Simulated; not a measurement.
# The valence band of CsI as photoemission sees it, part 3 of 3

Wanted: projected DOS of CsI, weighted into photoemission and X-ray emission spectra, at several levels of theory.

DFT, PBE, plane-wave PAW, default files, scalar-relativistic (the session's first sound run).

So far. Step 2 (Self-consistent run, DOS and bands): At this level the gap is 3.89 eV on the path. Step 5 (With LDA): At this level the gap is 3.53 eV on the path.

## 6. With r²SCAN

This step: DFT, r2SCAN, plane-wave PAW, default files, scalar-relativistic.

The run is repeated with r²SCAN on the same cell, to see how much the levels hang on the functional.

Contents of input.yaml:

```yaml
crystal:
  lattice:
    - [4.5667, 0.0, 0.0]
    - [0.0, 4.5667, 0.0]
    - [0.0, 0.0, 4.5667]
  atoms:
    - { symbol: Cs, position: [0.0, 0.0, 0.0] }
    - { symbol: I, position: [0.5, 0.5, 0.5] }
kpoints:
  mp_grid: { grid: [6, 6, 6] }
  band_path:
    path:
      - [[0.0, 0.0, 0.0], [0.0, 0.5, 0.0], [0.5, 0.5, 0.0], [0.0, 0.0, 0.0], [0.5, 0.5, 0.5], [0.0, 0.5, 0.0]]
      - [[0.5, 0.5, 0.5], [0.5, 0.5, 0.0]]
    npoints: 15
scf:
  occupations: { method: fermi_dirac, width: 0.02 }
  n_extra_bands: 8
hamiltonian:
  xc: r2scan
  pseudopotentials: { kind: paw }
output:
  forces: true
  stress: true
  dos:
    projected: true
    de: 0.05
    e_range: [-30, 12]
    nscf_kmesh: { grid: [10, 10, 10] }
  fatbands: true
```

Command:

```console
$ dft run input.yaml --threads 2 --pin off --max-ram 4096MiB --backend cpu --events-out ev --progress --plain --runs-dir out
```

Numbers of over 12 decimals in the logs are rounded to 6 here.

The log of the run:

```text
[...]
Crystal: 2 atoms, lattice volume = 95.237 Å³
Basis set: ecut = 500 eV, 2469 PW (Γ), exchange–correlation on 144×144×144 points (64 copies of the dense FFT grid, shifted against one another)
Bands: 21, of which v1, the nominal top of the filled ones, is band 13 counted from 1 (12 counted from 0)
Symmetry: 48 space group operations
[...]
k-points: 20 of 216
[...]
SCF iter   1: F=—  HF=-13217.492513 eV  |F-HF|=—  |Δ(HF+E_count)|=         —  Δρ=2.51e-3  dr2=6.62e-3  dr2_τ=6.72e-4  ethr=1.77e-3  ⟨swp⟩=8.7  Hψ=2509  notcnv=0
[...]
SCF iter   6: F=-13217.504793 eV  HF=-13217.504793 eV  |F-HF|=7.40e-10  |Δ(HF+E_count)|=   4.67e-8  Δρ=1.26e-6  dr2=1.46e-9  dr2_τ=2.00e-10  ethr=2.09e-10  ⟨swp⟩=8.4  Hψ=2296  notcnv=0
SCF 1 converged in 6 iterations: F = -13217.504793 eV  dr2 = 1.46e-9
[...]
SCF converged after 6 iterations
Free energy (F): -13217.504793 eV
[...]
Internal energy: -13217.504793 eV  (E = F + TS)
E sigma→0 (E₀):  -13217.504793 eV
Fermi energy:    5.989739 eV
[...]
--- Stress (GPa, compression-positive) ---
        0.377882       0.000000       0.000000
        0.000000       0.377882       0.000000
        0.000000       0.000000       0.377882
  P = ⅓ Tr σ = 0.3779 GPa (3.779 kbar)
--- Band table (eV; the first three rows and the last of 20) ---
  k-point 0: bands = [... 9 lower, -3.6027, 3.5908, 3.5908, 3.5908, 8.2939, 8.3021, 8.3021, 12.1053, ... 4 higher]
  k-point 1: bands = [... 9 lower, -3.5867, 3.1372, 3.5553, 3.5553, 8.4717, 8.7791, 9.0053, 12.0082, ... 4 higher]
  k-point 2: bands = [... 9 lower, -3.5544, 2.4295, 3.4819, 3.4819, 8.9392, 9.9714, 10.3359, 11.7069, ... 4 higher]
  k-point 19: bands = [... 9 lower, -3.8538, 2.3655, 2.3655, 2.3655, 11.4348, 11.4348, 11.4348, 12.2248, ... 4 higher]
```

It took 5.8 s on 2 threads of Intel Xeon 6975P-C (Granite Rapids), shared host; peak memory 0.64 GiB; 11 s of CPU time.

This step gave:

| Property | Result |
| --- | --- |
| free energy | -13217.5048 eV |
| Fermi energy | 5.990 eV |
| pressure | 0.3779 GPa |
| gap on the k-mesh | 4.618 eV |
| share of occupied states in no projected shell | 0.0043 of the occupied states in the window |
| gap on the path | 4.618 eV |
| least direct gap on the path | 4.703 eV |

Electronic bands along the path, in eV, zero at the valence-band maximum; v1 is the highest filled band, c1 the lowest empty one:

```tsv
point	v4	v3	v2	v1	c1	c2	c3
Γ	-7.28	-0.09	-0.09	-0.09	4.62	4.63	4.63
0.47 of the way	-7.25	-0.84	-0.15	-0.15	4.95	5.53	5.86
X	-7.21	-1.54	-0.23	-0.23	5.67	7.16	7.27
0.47 of the way	-7.20	-1.25	-0.56	-0.13	5.52	6.22	7.41
M	-7.17	-0.87	-0.87	0.00	4.77	5.53	6.69
0.53 of the way	-7.23	-0.89	-0.51	-0.14	5.45	5.86	6.36
Γ	-7.28	-0.09	-0.09	-0.09	4.62	4.63	4.63
0.53 of the way	-7.36	-0.75	-0.75	-0.72	6.59	6.59	6.68
R	-7.53	-1.31	-1.31	-1.31	7.76	7.76	7.76
0.47 of the way	-7.39	-1.13	-0.89	-0.55	6.10	6.49	6.57
X	-7.21	-1.54	-0.23	-0.23	5.67	7.16	7.27
jump to R	-7.53	-1.31	-1.31	-1.31	7.76	7.76	7.76
0.53 of the way	-7.34	-1.07	-1.07	-0.67	5.77	6.87	6.97
M	-7.17	-0.87	-0.87	0.00	4.77	5.53	6.69
```

Of the projections kept (Cs s, Cs p, I s, I p, not projected), the largest for each band there; the rest of the weight can lie on other orbitals:

```tsv
point	v4	v3	v2	v1	c1	c2	c3
Γ	Cs p 0.99	I p 0.98	I p 0.98	I p 0.98	Cs s 0.78	not projected 1.00	not projected 1.00
X	Cs p 1.00	I p 0.78	I p 0.98	I p 0.98	not projected 1.00	not projected 1.00	not projected 1.00
M	Cs p 1.00	I p 0.96	I p 0.96	I p 1.00	Cs s 0.65	not projected 1.00	not projected 1.00
Γ	Cs p 0.99	I p 0.98	I p 0.98	I p 0.98	Cs s 0.78	not projected 1.00	not projected 1.00
R	Cs p 1.00	I p 0.98	I p 0.98	I p 0.98	not projected 1.00	not projected 1.00	not projected 1.00
X	Cs p 1.00	I p 0.78	I p 0.98	I p 0.98	not projected 1.00	not projected 1.00	not projected 1.00
```

The electronic bands as a text plot (rows in eV, shown from -8.0 to 7.8 only):

```
    7.4 |      ++++++                       ++++++      +++++
    6.8 |     ++ ++  ++++++++           +++++    +++  +++  + ++++
    6.1 |   ++     +++    ++++        +++ ++      ++++++    + ++
    5.5 |  ++++++++++ ++++++++++    +++                 ++   ++ +
    4.8 |++++        +++++    +++++++                          ++
    4.1 |
    3.5 |
    2.8 |
    2.2 |
    1.5 |
    0.9 |
    0.2 |**         ********    ****                            *
   -0.4 | ************     ******  *******         *******   ***
   -1.1 |   ***    ***********            **************  *******
   -1.8 |      ****                                     **
   -2.4 |
   -3.1 |
   -3.7 |
   -4.4 |
   -5.0 |
   -5.7 |
   -6.4 |
   -7.0 |********************************            *****   ****
   -7.7 |    ******************       ***************************
         Γ      X      M          Γ            R        X|R     M
```

The DOS has structure finer than the step of the table below, so its rows give means over 2 eV, whole bins alone (the curve runs from -22.4 to 9.19 eV). Peaks (eV: height): total -20.9: 20, -10.9: 10.5, -7.5: 15.4, -0.2: 9.50; Cs 5p -7.5: 15.0; I 5p -1.0: 6.51, -0.2: 9.33; I 5s -10.9: 9.48; Cs 6s -10.9: 0.815, -1.0: 0.373, 6.2: 0.753, 8.4: 0.386.

* holds the states left over by the projection beside any projected weight of its own. Table of DOS by E, zero at the valence-band maximum; means over each step; values in states/eV/cell:

```tsv
E (eV)	total	Cs 5p	I 5p	I 5s	Cs 6s	Cs 6p*	Cs 5s
-20	0.971	1.1e-4	0.00320	7.1e-5	0.0175	0	0.951
-18	0	0	0	0	0	0	0
-16	0	0	0	0	0	0	0
-14	0	0	0	0	0	0	0
-12	0.0278	6.7e-4	1.8e-5	0.0249	0.00219	2.9e-5	0
-10	0.972	0.0147	8.9e-4	0.910	0.0456	0.00139	0
-8	3.00	2.93	0.0346	0.0204	0.0129	7.2e-4	0
-6	0	0	0	0	0	0	0
-4	0	0	0	0	0	0	0
-2	0.774	0	0.694	0.00141	0.0573	0.0213	0
0	2.23	0	2.14	0.00275	0.0285	0.0522	0
2	0	0	0	0	0	0	0
4	0.0616	0	4.2e-4	0.00116	0.0126	0.0474	0
6	2.76	0	0.0487	0.0301	0.423	2.25	0
8	3.00	0	0.0500	0.00550	0.218	2.73	0
```

Side by side:

```tsv
quantity	this run	base run	difference
gap on the path (eV)	4.6179	3.8896	0.728
least direct gap on the path (eV)	4.7031	3.975	0.728
gap on the k-mesh (eV)	4.6179	3.8896	0.728
```

One result that differs is the gap on the path, 4.62 eV against 3.89 eV.

At this level the gap is 4.62 eV on the path.

## 7. Other settings

This step: DFT, PBE, plane-wave PAW, default files, scalar-relativistic; changed: kpoints.mp_grid.grid = [5, 5, 5].

Other settings are tried.

input.yaml, the sections that differ from step 6:

```yaml
kpoints:
  mp_grid: { grid: [5, 5, 5] }
hamiltonian:
  xc: pbe
  pseudopotentials: { kind: paw }
output:
  forces: true
  stress: true
  dos:
    projected: true
    de: 0.05
    e_range: [-30, 12]
    nscf_kmesh: { grid: [10, 10, 10] }
# crystal, scf: as in step 6
```

The log of the run:

```text
[...]
Crystal: 2 atoms, lattice volume = 95.237 Å³
Basis set: ecut = 420 eV, 1863 PW (Γ), exchange–correlation on 64×64×64 points (8 copies of the dense FFT grid, shifted against one another)
Bands: 21, of which v1, the nominal top of the filled ones, is band 13 counted from 1 (12 counted from 0)
Symmetry: 48 space group operations
[...]
k-points: 10 of 125
[...]
SCF iter   1: F=—  HF=-13186.737693 eV  |F-HF|=—  |Δ(HF+E_count)|=         —  Δρ=3.66e-4  dr2=8.16e-5  ethr=1.77e-3  ⟨swp⟩=9.5  Hψ=1280  notcnv=0  defer=2
[...]
SCF iter   6: F=-13186.738789 eV  HF=-13186.738789 eV  |F-HF|=8.11e-9  |Δ(HF+E_count)|=   2.15e-8  Δρ=2.32e-6  dr2=1.27e-8  ethr=3.85e-10  ⟨swp⟩=9.7  Hψ=1047  notcnv=0
SCF 1 converged in 6 iterations: F = -13186.738789 eV  dr2 = 1.27e-8
[...]
SCF converged after 6 iterations
Free energy (F): -13186.738789 eV
[...]
Internal energy: -13186.738789 eV  (E = F + TS)
E sigma→0 (E₀):  -13186.738789 eV
Fermi energy:    5.929915 eV
[...]
--- Stress (GPa, compression-positive) ---
        0.756063      -0.000000       0.000000
        0.000000       0.756063      -0.000000
        0.000000      -0.000000       0.756063
  P = ⅓ Tr σ = 0.7561 GPa (7.561 kbar)
--- Band table (eV; the first three rows and the last of 10) ---
  k-point 0: bands = [... 9 lower, -3.0906, 3.8966, 3.8966, 3.8966, 7.8715, 8.1779, 8.1779, 11.7670, ... 4 higher]
  k-point 1: bands = [... 9 lower, -3.0689, 3.2755, 3.8460, 3.8460, 8.4131, 8.6451, 9.0329, 11.6561, ... 4 higher]
  k-point 2: bands = [... 9 lower, -3.0330, 2.5380, 3.7608, 3.7608, 9.0125, 10.0931, 10.4990, 11.0240, ... 4 higher]
  k-point 9: bands = [... 9 lower, -3.3241, 2.8042, 2.8042, 2.9327, 10.1034, 10.7239, 10.7239, 11.7378, ... 4 higher]
```

Elapsed: 1.4 s, on 2 threads; peak memory 0.4 GiB.

Residual by cycle:

cycle, log10 residual and a bar from the least value:
```
        1       -4.1 ##############################
        2       -4.3 #############################
        3       -5.1 ######################
        4       -6.4 ############
        5       -7.0 #######
        6       -7.9
```

The setting was moved on purpose (kpoints.mp_grid.grid = [5, 5, 5]), yet the run converged, and its energy lies within 1 meV an atom of the base run's, at the same geometry.

Side by side:

```tsv
quantity	this run	sound run	difference
free energy (eV)	-13186.74	-13186.74	3.4e-4
energy at zero smearing (eV)	-13186.74	-13186.74	3.4e-4
Fermi energy (eV)	5.9299	5.9396	-0.00965
pressure (GPa)	0.75606	0.75362	0.00244
gap on the k-mesh (eV)	3.9339	3.8896	0.0443
```

One result that differs is the gap on the k-mesh, 3.93 eV against 3.89 eV.

## 8. Other settings

This step: DFT, PBE, plane-wave PAW, default files, scalar-relativistic; changed: hamiltonian.dispersion = "d4", accuracy = "low".

Other settings are tried.

input.yaml: that of step 7 with these lines changed.

```diff
@@ -9,3 +9,3 @@
 kpoints:
-  mp_grid: { grid: [5, 5, 5] }
+  mp_grid: { grid: [6, 6, 6] }
 scf:
@@ -16,2 +16,3 @@
   pseudopotentials: { kind: paw }
+  dispersion: d4
 output:
@@ -24 +25,2 @@
     nscf_kmesh: { grid: [10, 10, 10] }
+accuracy: low
```

The log of the run:

```text
[...]
Crystal: 2 atoms, lattice volume = 95.237 Å³
Basis set: ecut = 420 eV, 1863 PW (Γ), exchange–correlation on 64×64×64 points (8 copies of the dense FFT grid, shifted against one another)
Bands: 21, of which v1, the nominal top of the filled ones, is band 13 counted from 1 (12 counted from 0)
Symmetry: 48 space group operations
[...]
k-points: 20 of 216
[...]
SCF iter   1: F=—  HF=-13187.132794 eV  |F-HF|=—  |Δ(HF+E_count)|=         —  Δρ=3.72e-4  dr2=1.03e-4  ethr=1.77e-3  ⟨swp⟩=9.8  Hψ=2602  notcnv=0
[...]
SCF iter   6: F=-13187.133547 eV  HF=-13187.133547 eV  |F-HF|=2.00e-10  |Δ(HF+E_count)|=   8.13e-9  Δρ=1.53e-6  dr2=1.27e-9  ethr=5.94e-11  ⟨swp⟩=7.4  Hψ=2012  notcnv=0
SCF 1 converged in 6 iterations: F = -13187.133547 eV  dr2 = 1.27e-9
[...]
SCF converged after 6 iterations
Free energy (F): -13187.133547 eV
[...]
Internal energy: -13187.133547 eV  (E = F + TS)
E sigma→0 (E₀):  -13187.133547 eV
Fermi energy:    5.939569 eV
[...]
--- Stress (GPa, compression-positive) ---
        0.071879       0.000000       0.000000
       -0.000000       0.071879       0.000000
        0.000000       0.000000       0.071879
  P = ⅓ Tr σ = 0.0719 GPa (0.719 kbar)
--- Band table (eV; the first three rows and the last of 20) ---
  k-point 0: bands = [... 9 lower, -3.0905, 3.8963, 3.8963, 3.8963, 7.8713, 8.1778, 8.1778, 11.7670, ... 4 higher]
  k-point 1: bands = [... 9 lower, -3.0748, 3.4280, 3.8598, 3.8598, 8.3422, 8.4412, 8.7888, 11.6737, ... 4 higher]
  k-point 2: bands = [... 9 lower, -3.0429, 2.7216, 3.7844, 3.7844, 8.7966, 9.6135, 10.0849, 11.4576, ... 4 higher]
  k-point 19: bands = [... 9 lower, -3.3419, 2.6826, 2.6826, 2.6826, 11.1701, 11.1701, 11.1701, 11.8555, ... 4 higher]
```

The job ended after 1.7 s (2 threads; peak memory 0.42 GiB).

Residual by cycle:

cycle, log10 residual and a bar from the least value:
```
        1       -4.0 ##############################
        2       -4.4 ############################
        3       -5.4 #####################
        4       -6.4 ###############
        5       -7.8 #######
        6       -8.9
```

The run finished with changed settings (hamiltonian.dispersion = "d4" and accuracy = "low"); it serves as a test.

The two runs compared:

```tsv
quantity	this run	sound run	difference
Fermi energy (eV)	5.9396	5.9396	1.2e-14
pressure (GPa)	0.071879	0.75362	-0.682
gap on the k-mesh (eV)	3.8896	3.8896	-2.3e-14
```

The two runs differ clearly in the pressure: 0.0719 GPa against 0.754 GPa.

## 9. Summary of results

```yaml
least_gap_on_the_mesh_and_the_path: 3.89 eV
strongest_listed_peak_within_13_ev_of_the_zero_at_1486p7_ev: 7.1 eV binding, mostly Cs 5p
strongest_listed_peak_within_13_ev_of_the_zero_at_21p2_ev: 7.1 eV binding, mostly Cs 5p
pbe_3p1_s_on_2_threads: gap 3.89 eV, highest Al Kα peak within 13 eV at 7.1 eV (Cs 5p)
spin_orbit_31_s_on_2_threads: gap 3.64 eV, highest Al Kα peak within 13 eV at 6.9 eV (Cs 5p)
hse06_23_s_on_2_threads: gap 4.89 eV on a coarse mesh, an upper bound, highest Al Kα peak within 13 eV at 7.6 eV (Cs 5p)
lda_2p9_s_on_2_threads: gap 3.53 eV, highest Al Kα peak within 13 eV at 7.1 eV (Cs 5p)
r2scan_5p8_s_on_2_threads: gap 4.62 eV, highest Al Kα peak within 13 eV at 7.4 eV (Cs 5p)
```

What this shows: CsI is an insulator or semiconductor at the base level (gap 3.89 eV), and its valence spectrum changes with photon energy as the shells' cross sections do. At 21.2 eV the valence spectrum has its highest listed peaks within 8.95 eV at 7.1 eV (Cs 5p) and 7.2 eV (Cs 5p). At 1486.7 eV the valence spectrum has its highest listed peaks within 13 eV at 0.2 eV (I 5p), 1.0 eV (I 5p), 7.1 eV (Cs 5p), 7.2 eV (Cs 5p) and 10.6 eV (I 5s). The shell named is the one with most of the intensity, cross sections included, not always the one with most states there. In the main run, from 1486.7 eV towards hard X-rays the Cs 5s share grows by 10 points, as its cross section falls more slowly with photon energy than those of the shells it gains on. With spin-orbit coupling on, the gap on the path moves from 3.89 to 3.64 eV. On its own mesh the hybrid gives a gap of 4.89 eV; that mesh may miss the band edges, so it is an upper bound and isn't set against the base run's. With LDA, the gap on the path moves from 3.89 to 3.53 eV. With r²SCAN, the gap on the path moves from 3.89 to 4.62 eV. At 21.2 eV the area is led by Cs 5p (68 %), at 9251.7 eV by Cs 5p (33 %). These are Kohn–Sham levels; self-energy shifts and satellites are missing. Each run has its own recipe for the spectra (widths, photon energies, in some runs the light), so peak heights and places can differ between runs for that reason too. Semilocal Kohn–Sham gaps are too small as a rule.

[Logs are printed without paths, hosts, clocks, repeated set-up lines and the standing remarks that a program may print on its own settings, such as how far it seeks lower states.]

[Hosts, paths, dates, database ids (printed as entryN), source tags and the programs' standing remarks are cut or masked in the printed files.]

[Maps of the electrostatic potential energy from the program leave out the sawtooth potential of an applied field or a dipole correction, so their vacuum need not be flat; work functions include it.]

[Peak lists hold at most the 14 tallest peaks of each spectrum; further lines can be left out.]
